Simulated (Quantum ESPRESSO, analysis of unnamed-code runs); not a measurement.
# Cost and accuracy of the highest mode of the displaced atoms of H_P in BP (F-43m) (Quantum ESPRESSO)

How far must the settings be pushed before the highest mode of the displaced atoms of H_P (+1) in BP (F-43m) settles, and what does each step cost?

Plane-wave DFT in Quantum ESPRESSO 7.5 at the zone centre of each supercell, on GBRV ultrasoft potentials unless a row says otherwise, each set-up with its own host cell. After a relaxation a few atoms at the defect (those nearest to its light atom or its centre) are displaced by ±0.015 Å, the others held, and the harmonic modes are solved from the forces. Times come from shared hosts of several kinds and count the displaced-atom runs alone. These are calculated values, not measurements.

In the base set-up the atom that carries the highest mode (H) ends with B at 1.22, P at 2.57, P at 2.58, P at 2.58, B at 2.68, B at 2.69 and B at 2.69 Å as nearest neighbours. The structures are local minima reached from one kind of start; other sites or distortions can lie lower, and none is compared here.

## Step 1: Size of the cell

Images of the defect overlap, and the zone centre samples the host's bands coarsely; both fade as cells grow, though unevenly, since the sampling depends on the cell's shape. All at PBE, 45 Ry.

| host atoms (repeat) | highest modes (cm⁻¹) | highest lies on | atoms displaced | wall time × threads | note |
| --- | --- | --- | --- | --- | --- |
| 32 (7.9 Å) | 2345, 838 (2), 782 | H27, share 0.92 | 8 | 12 min × 4 |  |
| 54 (9.6 Å) | 2334, 838 (2), 707 (2) | H10, share 0.92 | 5 | 17 min × 4 |  |

Between 32 and 54 atoms the highest mode of the displaced atoms moves by 12 cm⁻¹; two cells can't show whether it has settled.

## Step 2: Plane-wave cutoff

Host cell and all else are run anew at each cutoff; differences of energies settle sooner than total energies. 54 host atoms, PBE.

| cutoff (Ry), host volume an atom (Å³) | highest modes (cm⁻¹) | highest lies on | atoms displaced | wall time × threads | note |
| --- | --- | --- | --- | --- | --- |
| 25 (11.59) | 2337, 842 (2), 785 (4) | H10, share 0.92 | 8 | 13 min × 4 |  |
| 31 (11.71) | 2334, 839 (2), 709 | H10, share 0.92 | 5 | 25 min × 4 |  |
| 38 (11.75) | 2332, 839 (2), 707 (2) | H10, share 0.92 | 5 | 16 min × 4 |  |
| 45 (11.75) | 2334, 838 (2), 707 (2) | H10, share 0.92 | 5 | 17 min × 4 |  |
| 58 (11.74) | 2333, 839 (2), 707 (2) | H10, share 0.92 | 5 | 31 min × 4 |  |

Against the cutoff it is within about 10 cm⁻¹ of the last value from 25 Ry on. The lowest cutoff compared, 25 Ry, is off by 4 cm⁻¹.

## Step 3: Functional

Each functional has its own host cell and relaxed structures. 54 host atoms.

| functional | highest modes (cm⁻¹) | highest lies on | atoms displaced | wall time × threads | note |
| --- | --- | --- | --- | --- | --- |
| LDA | 2281, 835 (2), 798 (3) | H10, share 0.92 | 8 | 30 min × 4 |  |
| PBE | 2334, 838 (2), 707 (2) | H10, share 0.92 | 5 | 17 min × 4 |  |

The functionals span 52 cm⁻¹, from LDA (2281) to PBE (2334).

## Step 4: Potentials

Other sets of potentials, each at the cutoff given and in its own relaxed host cell, with the same functional and 54 host atoms.

| potentials (cutoff in Ry; host volume an atom, Å³) | highest modes (cm⁻¹) | highest lies on | atoms displaced | wall time × threads | note |
| --- | --- | --- | --- | --- | --- |
| JTH 2.0 PBE (40; 11.75) | 2337, 839 (2), 710 (2) | H10, share 0.92 | 5 | 13 min × 4 |  |
| PseudoDojo 0.4.1 SR PBE standard (76; 11.75) | 2335, 840 (2), 708 (2) | H10, share 0.92 | 5 | 52 min × 4 |  |
| GBRV 1.5 (45; 11.75) | 2334, 838 (2), 707 (2) | H10, share 0.92 | 5 | 17 min × 4 |  |

In the highest mode of the displaced atoms the rows differ by up to 3 cm⁻¹. The cutoffs of the other sets were not varied, so one may be too low; that error, in the host cell too, is part of the difference.

## Step 5: What came out

| Property | Result |
| --- | --- |
| spread over the cutoffs | 5 cm⁻¹ |
| spread over these functionals | 52 cm⁻¹ |
| spread over the potentials at these cutoffs | 3 cm⁻¹ |

In words: Among the rows shown, the highest mode of the displaced atoms spans, largest first: the local or semilocal functional (52 cm⁻¹), the cell (size and shape) (12 cm⁻¹), the cutoff (5 cm⁻¹) and the potentials with their cutoffs (3 cm⁻¹). Each range rests on a few rows, one of which can set it, so near ranges are not ranked by this. Harmonic modes with the far atoms held; a number in brackets behind a mode counts modes that lie together (within 0.3 cm⁻¹, 1.3 in Quantum ESPRESSO). The modes aren't set against the host's spectrum here; a mode inside it is discrete only because the far atoms are held. The number of displaced atoms differs between some rows, which moves the lower modes more than the highest. 1 more set-up of this series ran and is not shown (cell of 128 atoms): failed, did not pass the tests of state used here, repeated a row, stood alone in its kind, or finished and is held back. With them the ranges can be wider and the order can change.

Wall times in the study that this comes from, which may hold more runs than are used here (Quantum ESPRESSO's pw.x), on shared hosts:

| run | level | formula | atoms | charge | k-mesh | cutoff | hardware | runs | wall time |
| --- | --- | --- | --- | --- | --- | --- | --- | --- | --- |
| cell relaxation | PBE | BP | 2 | 0 | 8×8×8 | 1034 eV | 4 MPI ranks of Arm Neoverse N1 | 1 | 14 s |
| relaxation of atoms | PBE, spin-polarised | B27P26H | 54 | +1 | – | 1034 eV | 4 MPI ranks of Arm Neoverse N1 | 1 | 45 min |
| SCF | PBE, spin-polarised | B27P26H | 54 | +1 | – | 1034 eV | 4 MPI ranks of Arm Neoverse N1 | 30 | 87 s to 2 min each |
| cell relaxation | PBE | BP | 2 | 0 | 8×8×8 | 489.8 eV to 612.3 eV | 4 MPI ranks of Arm Neoverse V2 | 2 | 3.8 to 4.9 s each |
| relaxation of atoms | PBE, spin-polarised | B27P26H | 54 | +1 | – | 544.2 eV to 612.3 eV | 4 MPI ranks of Arm Neoverse V2 | 2 | 12 to 24 min each |
| SCF | PBE, spin-polarised | B27P26H | 54 | +1 | – | 544.2 eV to 612.3 eV | 4 MPI ranks of Arm Neoverse V2 | 60 | 24 to 38 s each |
| cell relaxation | PBE | BP | 2 | 0 | 8×8×8 | 340.1 eV to 789.1 eV | 4 MPI ranks of Arm Neoverse V1 | 4 | 2.7 to 9.1 s each |
| relaxation of atoms | PBE, spin-polarised | B27P26H; B16P15H | 32 to 54 | +1 | – | 340.1 eV to 789.1 eV | 4 MPI ranks of Arm Neoverse V1 | 4 | 8 to 43 min each |
| SCF | PBE, spin-polarised | B27P26H; B16P15H | 32 to 54 | +1 | – | 340.1 eV to 789.1 eV | 4 MPI ranks of Arm Neoverse V1 | 156 | 13 to 68 s each |
| cell relaxation | PBE | BP | 2 | 0 | 8×8×8 | 421.8 eV | 4 MPI ranks of Intel Xeon Platinum 8259CL at 2.50GHz (Skylake/Cascade Lake) | 1 | 8.5 s |
| relaxation of atoms | PBE, spin-polarised | B27P26H | 54 | +1 | – | 421.8 eV | 4 MPI ranks of Intel Xeon Platinum 8259CL at 2.50GHz (Skylake/Cascade Lake) | 1 | 32 min |
| SCF | PBE, spin-polarised | B27P26H | 54 | +1 | – | 421.8 eV | 4 MPI ranks of Intel Xeon Platinum 8259CL at 2.50GHz (Skylake/Cascade Lake) | 30 | 42 to 62 s each |
| cell relaxation | LDA | BP | 2 | 0 | 8×8×8 | 612.3 eV | 4 MPI ranks of Arm Neoverse V1 | 1 | 5.7 s |
| relaxation of atoms | LDA, spin-polarised | B27P26H | 54 | +1 | – | 612.3 eV | 4 MPI ranks of Arm Neoverse V1 | 1 | 23 min |
| SCF | LDA, spin-polarised | B27P26H | 54 | +1 | – | 612.3 eV | 4 MPI ranks of Arm Neoverse V1 | 48 | 35 to 41 s each |

[Hosts, paths, dates, database ids (printed as entryN), source tags and the programs' standing remarks are cut or masked in the printed files.]
